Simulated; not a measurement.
# Ba2ErSbO6: spectral function in the small cell's zone, part 2 of 3

Wanted: the spectral function A(k,E) of Ba2ErSbO6 along the parent's path. Spin–orbit coupling is left out of the bands unless a step names it.

DFT, LDA+U, plane-wave PAW, default files, scalar-relativistic (the session's first sound run).

So far: Starting point; Effective bands.

In doubt: a part-filled 4f shell, where there is one, can sit in one of many states, so energies may not be the lowest and differences between runs may mislead; derivatives with an open 4f shell can jump between states, which bears on forces and vibrations.

## (2) Effective bands (continued)

Peaks of A(k,E) at the labelled points: for each region the eleven nearest the zero at most, each over 6 % of that point's highest, and the highest may be left out; weight and spread sum the levels within three half widths or 0.3 eV, so near peaks share levels. Peaks of the spectral function, the first 40 of 44 rows:

| point | weight on | E (eV) | A (1/eV) | weight near the peak | rms spread of levels (eV) |
| --- | --- | --- | --- | --- | --- |
| Γ | total | -5.04 | 6.263 | 2.064 | 0.031 |
| Γ | total | -3.72 | 7.244 | 4.206 | 0.118 |
| Γ | total | -3.56 | 8.961 | 4.735 | 0.139 |
| Γ | total | -3.2 | 5.251 | 2.272 | 0.134 |
| Γ | total | -2.1 | 2.256 | 0.755 | 0.058 |
| Γ | total | -0.98 | 18.13 | 5.609 | 0.018 |
| Γ | total | -0.5 | 15.65 | 5.381 | 0.041 |
| Γ | total | -0.02 | 1.833 | 0.287 | 0.001 |
| Γ | total | 3.24 | 4.442 | 1.462 | 0.034 |
| Γ | total | 3.86 | 4.15 | 1.247 | 0.024 |
| Γ | total | 4.66 | 13.08 | 3.984 | 0 |
| X | total | -4 | 4.73 | 2.468 | 0.139 |
| X | total | -3.72 | 6.422 | 3.128 | 0.177 |
| X | total | -3.38 | 4.928 | 2.166 | 0.12 |
| X | total | -2.84 | 2.534 | 1.053 | 0.136 |
| X | total | -2.4 | 4.541 | 1.38 | 0.08 |
| X | total | -2 | 3.011 | 0.68 | 0.061 |
| X | total | -1.6 | 11.72 | 3.421 | 0.025 |
| X | total | -1.22 | 16.1 | 6.18 | 0.066 |
| X | total | -0.8 | 5.75 | 2.569 | 0.148 |
| X | total | 3.22 | 4.353 | 1.495 | 0.034 |
| X | total | 4.4 | 2.898 | 1.018 | 0.04 |
| M | total | -4 | 3.158 | 1.532 | 0.134 |
| M | total | -3.72 | 3.962 | 1.872 | 0.19 |
| M | total | -3.28 | 9.823 | 3.834 | 0.085 |
| M | total | -2.84 | 2.749 | 0.947 | 0.136 |
| M | total | -2.38 | 3.991 | 2.493 | 0.133 |
| M | total | -2 | 14.25 | 5.32 | 0.059 |
| M | total | -1.62 | 3.235 | 0.579 | 0.022 |
| M | total | -1.1 | 5.783 | 3.121 | 0.167 |
| M | total | -0.8 | 8.804 | 3.431 | 0.124 |
| M | total | -0.04 | 6.34 | 1.906 | 0 |
| M | total | 3.22 | 4.375 | 1.505 | 0.035 |
| R | total | -5.04 | 5.837 | 1.936 | 0.032 |
| R | total | -3.74 | 3.452 | 1.794 | 0.12 |
| R | total | -3.56 | 4.027 | 2.265 | 0.156 |
| R | total | -3.2 | 3.861 | 1.728 | 0.136 |
| R | total | -2 | 23.39 | 9.245 | 0.06 |
| R | total | -0.98 | 1.771 | 0.391 | 0.02 |
| R | total | -0.48 | 2.662 | 0.619 | 0.041 |

Edge weights, by row:

| state (among the solved points) | E (eV) | k1 | k2 | k3 | weight |
| --- | --- | --- | --- | --- | --- |
| valence top | 0 | 0.5 | 0.5 | 0.5 | 0.952 |
| valence top | 0 | 0 | 0 | 0 | 0.048 |
| conduction bottom | 3.145 | 0.75 | 0.75 | 0.75 | 0.5 |
| conduction bottom | 3.145 | 0.25 | 0.25 | 0.25 | 0.5 |

The DOS has structure finer than the step of the table below, so its rows give means over 1 eV, whole bins alone (the curve runs from -28.4 to 5.38 eV). Peaks (eV: height): total -27.9: 40, -27.6: 60, -25.0: 35.2, -10.2: 34.1; O 2p -1.9: 17.5, -1.6: 13.6, -1.3: 11.0, -0.8: 16.0; Ba 5p -10.2: 31.9; Er 4f -5.8: 20.7, -5.0: 26.0, -3.3: 13.9, 3.2: 17.7; Er 5d -25.0: 1.74, -17.6: 0.954, -16.1: 0.756, -1.9: 1.32.

* holds the states left over by the projection beside any projected weight of its own. The DOS by E, zero at the valence-band maximum; means over each step; 7 of 16 lines; values in states/eV/cell:

| E (eV) | total | O 2p | Ba 5p | Er 4f | Er 5d | Sb 5p | O 2s |
| --- | --- | --- | --- | --- | --- | --- | --- |
| -26 | 0 | 0 | 0 | 0 | 0 | 0 | 0 |
| -25 | 4.00 | 0.0214 | 4.7e-4 | 6.2e-4 | 0.179 | 0.0346 | 0.00425 |
| -24 | 0 | 0 | 0 | 0 | 0 | 0 | 0 |
| -23 | 0 | 0 | 0 | 0 | 0 | 0 | 0 |
| -22 | 4.82 | 0.0900 | 0.00330 | 0.00112 | 0.00216 | 0.0138 | 0.196 |
| -21 | 1.18 | 0.0231 | 9.7e-4 | 2.8e-4 | 6.5e-4 | 0.00408 | 0.0574 |
| -20 | 0 | 0 | 0 | 0 | 0 | 0 | 0 |
| -19 | 0 | 0 | 0 | 0 | 0 | 0 | 0 |
| -18 | 1.63 | 0.0745 | 0.0161 | 0.00202 | 0.150 | 8.1e-4 | 0.943 |
| -17 | 0.379 | 0.0185 | 0.00380 | 6.8e-4 | 0.0192 | 0.00116 | 0.222 |
| -16 | 6.02 | 0.0549 | 0.0590 | 0.0124 | 0.244 | 0.779 | 4.52 |
| -15 | 3.97 | 0.00809 | 0.0268 | 0.0147 | 0.118 | 0.0235 | 3.53 |
| -14 | 0 | 0 | 0 | 0 | 0 | 0 | 0 |
| -13 | 0 | 0 | 0 | 0 | 0 | 0 | 0 |
| -12 | 0 | 0 | 0 | 0 | 0 | 0 | 0 |
| -11 | 0.692 | 0.0359 | 0.616 | 5.4e-4 | 0.0327 | 2.5e-4 | 0.00590 |
| -10 | 11.3 | 0.298 | 10.6 | 0.0130 | 0.136 | 0.0189 | 0.185 |
| -9 | 0 | 0 | 0 | 0 | 0 | 0 | 0 |
| -8 | 0.264 | 0.127 | 0 | 0.00439 | 0.00352 | 2.8e-4 | 0.0366 |
| -7 | 1.74 | 0.790 | 0 | 0.0551 | 0.0353 | 0.00245 | 0.279 |
| -6 | 3.00 | 0.0641 | 0 | 2.88 | 0.00269 | 0.0160 | 0.0151 |
| -5 | 4.98 | 0.792 | 0 | 3.87 | 0.0309 | 0.173 | 0.0264 |
| -4 | 5.10 | 3.31 | 0 | 0.494 | 0.188 | 0.736 | 0.183 |
| -3 | 5.69 | 1.73 | 0 | 3.44 | 0.212 | 0.0387 | 0.0353 |
| -2 | 10.3 | 8.65 | 0 | 0.105 | 0.708 | 0.0161 | 0.0593 |
| -1 | 12.0 | 11.0 | 0 | 0.148 | 0.218 | 0.0338 | 0.0440 |
| 0 | 3.88 | 3.73 | 0 | 0.0272 | 0.0155 | 0.00656 | 0.00500 |
| 1 | 0 | 0 | 0 | 0 | 0 | 0 | 0 |
| 2 | 0 | 0 | 0 | 0 | 0 | 0 | 0 |
| 3 | 3 | 0.0591 | 0 | 2.90 | 0.00180 | 0.00242 | 0.0150 |
| 4 | 0.107 | 0.0270 | 0 | 6.3e-4 | 0.00349 | 2.7e-4 | 0.0227 |

Simulated valence spectra by photon energy, shown to 13 eV, since a deeper line would dwarf them at some energies; the 100 % can be that line's tail at the edge; this run's widths, added to any smearing of the DOS itself: Gaussian 0.3 eV, Lorentzian 0.2 eV plus 0.05 an eV of depth. The intensity by binding energy, zero at the valence-band maximum; values in % of the maximum within 13 eV:

| binding energy (eV) | 21.2 eV | 60 eV | 1253.6 eV | 1486.7 eV | 5950 eV |
| --- | --- | --- | --- | --- | --- |
| -1.0 | 2.38 | 2.65 | 0.849 | 0.887 | 0.410 |
| -0.5 | 5.00 | 5.29 | 1.15 | 1.20 | 0.504 |
| 0.0 | 30.9 | 31.3 | 2.81 | 2.85 | 0.937 |
| 0.5 | 73.9 | 74.2 | 6.69 | 6.78 | 2.11 |
| 1.0 | 97.1 | 97.0 | 9.63 | 9.83 | 3.25 |
| 1.5 | 90.2 | 88.9 | 10.7 | 11.1 | 4.21 |
| 2.0 | 80.3 | 78.8 | 11.4 | 11.9 | 4.71 |
| 2.5 | 34.4 | 35.2 | 13.0 | 13.3 | 4.05 |
| 3.0 | 20.1 | 29.5 | 50.8 | 51.0 | 10.3 |
| 3.5 | 18.5 | 32.5 | 71.2 | 71.4 | 14.3 |
| 4.0 | 30.6 | 34.1 | 27.8 | 28.3 | 8.57 |
| 4.5 | 24.1 | 28.7 | 31.1 | 31.5 | 8.63 |
| 5.0 | 9.89 | 29.6 | 96.3 | 96.3 | 18.3 |
| 5.5 | 4.47 | 17.5 | 62.0 | 62.0 | 12.1 |
| 6.0 | 3.41 | 15.5 | 57.1 | 57.2 | 11.4 |
| 6.5 | 2.34 | 5.73 | 14.5 | 14.7 | 4.58 |
| 7.0 | 5.12 | 7.64 | 8.54 | 9.12 | 6.17 |
| 7.5 | 6.81 | 9.30 | 7.42 | 8.22 | 7.82 |
| 8.0 | 2.18 | 3.73 | 4.38 | 4.95 | 5.08 |
| 8.5 | 0.935 | 2.44 | 4.10 | 4.84 | 6.07 |
| 9.0 | 0.581 | 2.63 | 5.71 | 7.03 | 10.6 |
| 9.5 | - | 4.58 | 12.4 | 15.8 | 26.8 |
| 10.0 | - | 12.1 | 36.9 | 47.5 | 83.8 |
| 10.5 | - | 11.3 | 33.1 | 42.7 | 75.2 |
| 11.0 | - | 4.36 | 11.3 | 14.4 | 24.5 |
| 11.5 | - | 2.39 | 5.00 | 6.28 | 10.0 |
| 12.0 | - | 1.88 | 3.15 | 3.89 | 5.71 |
| 12.5 | - | 1.80 | 2.49 | 3.01 | 4.00 |

Maxima picked by a test of local sharpness, so broad peaks and shoulders can be missing; peaks within 0.45 eV of a curve's cut are left out. Valence peaks, by row, the first 40 of 44 rows:

| photon energy (eV) | binding energy (eV) | height (% of the maximum within 13 eV) | main shell | its share (%) |
| --- | --- | --- | --- | --- |
| 21.2 | 7.347 | 7.781 | O 2p | 94.12 |
| 21.2 | 4.097 | 31.4 | O 2p | 86.79 |
| 21.2 | 1.747 | 95.72 | O 2p | 91.49 |
| 21.2 | 0.8966 | 100 | O 2p | 95.93 |
| 60 | 27.75 | 176.7 | Sb 4d | 99.67 |
| 60 | 16 | 14.88 | O 2s | 82.94 |
| 60 | 15.25 | 14.56 | O 2s | 77.31 |
| 60 | 10.25 | 14.37 | Ba 5p | 72.04 |
| 60 | 7.347 | 10.55 | O 2p | 70.93 |
| 60 | 5.797 | 19.83 | Er 4f | 84.26 |
| 60 | 4.997 | 29.8 | Er 4f | 73.23 |
| 60 | 4.097 | 34.42 | O 2p | 80.45 |
| 60 | 3.297 | 35.49 | Er 4f | 56.85 |
| 60 | 1.747 | 93.5 | O 2p | 95.13 |
| 60 | 0.8966 | 100 | O 2p | 97.44 |
| 1254 | 27.75 | 68.34 | Sb 4d | 98.5 |
| 1254 | 25.2 | 15.13 | Ba 5s | 50.83 |
| 1254 | 22 | 15.83 | Er 5p | 84.22 |
| 1254 | 16 | 15.2 | O 2s | 81.67 |
| 1254 | 10.2 | 43.83 | Ba 5p | 94.9 |
| 1254 | 5.797 | 74.54 | Er 4f | 98.68 |
| 1254 | 5.047 | 100 | Er 4f | 98.76 |
| 1254 | 3.297 | 90.6 | Er 4f | 98.03 |
| 1254 | 1.847 | 11.93 | Er 4f | 45.16 |
| 1487 | 27.75 | 77.99 | Sb 4d | 98.32 |
| 1487 | 25.15 | 18.72 | Ba 5s | 54.93 |
| 1487 | 22 | 20.83 | Er 5p | 85.98 |
| 1487 | 16.05 | 17.39 | O 2s | 80.27 |
| 1487 | 10.2 | 56.52 | Ba 5p | 95.63 |
| 1487 | 5.797 | 74.58 | Er 4f | 98.4 |
| 1487 | 5.047 | 100 | Er 4f | 98.53 |
| 1487 | 3.297 | 90.65 | Er 4f | 97.75 |
| 1487 | 1.847 | 12.48 | Er 4f | 43.05 |
| 5950 | 27.75 | 39.92 | Sb 4d | 92.99 |
| 5950 | 25.05 | 32.88 | Ba 5s | 81.03 |
| 5950 | 21.9 | 45.08 | Er 5p | 93.79 |
| 5950 | 17.5 | 7.765 | O 2s | 40.93 |
| 5950 | 16.05 | 13.99 | O 2s | 66.35 |
| 5950 | 10.2 | 100 | Ba 5p | 98.35 |
| 5950 | 7.347 | 8.453 | Sb 5s | 53.5 |

Shapes are the site's partial DOS without matrix elements, which overweights lines from ligand s bands. Table of intensity, O K by emission energy less the core level's binding energy, zero at the valence-band maximum; read off at these points:

| emission energy less the core level's binding energy (eV) | intensity, O K (% of the unpolarised maximum) |
| --- | --- |
| -28.0 | 0.227 |
| -27.0 | 0.149 |
| -26.0 | 0.104 |
| -25.0 | 0.146 |
| -24.0 | 0.118 |
| -23.0 | 0.217 |
| -22.0 | 0.416 |
| -21.0 | 0.272 |
| -20.0 | 0.131 |
| -19.0 | 0.148 |
| -18.0 | 0.413 |
| -17.0 | 0.405 |
| -16.0 | 0.420 |
| -15.0 | 0.220 |
| -14.0 | 0.156 |
| -13.0 | 0.178 |
| -12.0 | 0.271 |
| -11.0 | 0.875 |
| -10.0 | 1.99 |
| -9.0 | 0.725 |
| -8.0 | 2.39 |
| -7.0 | 5.21 |
| -6.0 | 2.12 |
| -5.0 | 8.12 |
| -4.1 | 28.4 |
| -4.0 | 27.8 |
| -3.0 | 18.6 |
| -2.0 | 76.8 |
| -1.0 | 99.1 |
| 0.0 | 34.1 |
| 1.0 | 2.07 |

Recipe: projected DOS times atomic cross section and asymmetry factor (unpolarised light, 54.7° from the beam), occupied states only, Fermi edge at 300 K, a Lorentzian width of 0.2 eV growing by 0.05 eV per eV of binding energy, and a resolution of 0.3 eV. Curves are cut 10 eV under the photon energy, above any shell that the free atom's threshold puts out of reach, or at the lower edge of the window: 9.1 eV at 21.2 eV, 28.4 eV at 60 eV, 28.4 eV at 1253.6 eV, 28.4 eV at 1486.7 eV and 28.4 eV at 5950 eV. A star in tables and legends marks shells that hold the states left over by the projection (0.9 % of the filled ones), a stand-in for orbitals that the files don't project on. Matrix elements of the solid and inelastic losses aren't modelled, nor non-dipole terms, which matter above 3 keV.

How the area divides among the shells (%):

| shell | 21.2 eV | 60 eV | 1253.6 eV | 1486.7 eV | 5950 eV |
| --- | --- | --- | --- | --- | --- |
| Er 5p | 0.0 | 2.4 | 6.9 | 8.3 | 24.4 |
| Er 5d | 3.4 | 0.4 | 0.8 | 0.9 | 1.0 |
| Er 4f | 1.5 | 7.0 | 43.0 | 38.5 | 8.3 |
| Ba 5s | 0.0 | 0.3 | 3.3 | 3.9 | 12.4 |
| Ba 5p | 0.0 | 1.9 | 10.6 | 12.4 | 28.0 |
| Sb 5s | 0.0 | 0.1 | 0.5 | 0.6 | 1.8 |
| Sb 5p | 1.1 | 0.1 | 0.7 | 0.8 | 1.5 |
| Sb 4d | 0.0 | 45.9 | 24.3 | 24.9 | 15.0 |
| O 2s | 0.0 | 5.5 | 7.7 | 7.8 | 6.4 |
| O 2p | 91.7 | 36.2 | 1.8 | 1.6 | 0.3 |
| Ba 5d* | 2.2 | 0.1 | 0.3 | 0.3 | 0.2 |

Cross sections used, in Mb an electron:

| shell | 21.2 eV | 60 eV | 1253.6 eV | 1486.7 eV | 5950 eV |
| --- | --- | --- | --- | --- | --- |
| Er 5p | - | 0.34 | 0.0025 | 0.0019 | 1.3e-4 |
| Er 5d | 2.2 | 0.14 | 6.8e-4 | 4.9e-4 | 1.3e-5 |
| Er 4f | 0.12 | 0.48 | 0.0076 | 0.0043 | 2.2e-5 |
| Ba 5s | - | 0.072 | 0.0019 | 0.0014 | 1.1e-4 |
| Ba 5p | - | 0.13 | 0.0018 | 0.0014 | 7.3e-5 |
| Sb 5s | 0.016 | 0.056 | 9.8e-4 | 7.3e-4 | 5.3e-5 |
| Sb 5p | 0.97 | 0.038 | 6.8e-4 | 5.0e-4 | 2.4e-5 |
| Sb 4d | - | 4.8 | 0.0066 | 0.0043 | 6.1e-5 |
| O 2s | - | 0.41 | 0.0015 | 9.4e-4 | 1.8e-5 |
| O 2p | 2.7 | 0.89 | 1.2e-4 | 6.3e-5 | 3.1e-7 |
| Ba 5d* | 2.4 | 0.075 | 7.0e-4 | 4.6e-4 | 8.2e-6 |

At this level the gap is 3.15 eV on the path.

Run time: 56 s on 4 threads of Arm Neoverse V2, shared host (SCF, states at listed k-points, bands and DOS, LDA+U, spin-polarised, Ba2ErSbO6, 10 atoms, k-mesh 6×6×6, cutoff 420 eV, dense mesh 8×8×8).

[end of part 2 of 3]

[Hosts, paths, dates, database ids (printed as entryN), source tags and the programs' standing remarks are cut or masked in the printed files.]

[Maps of the electrostatic potential energy from the program leave out the sawtooth potential of an applied field or a dipole correction, so their vacuum need not be flat; work functions include it.]
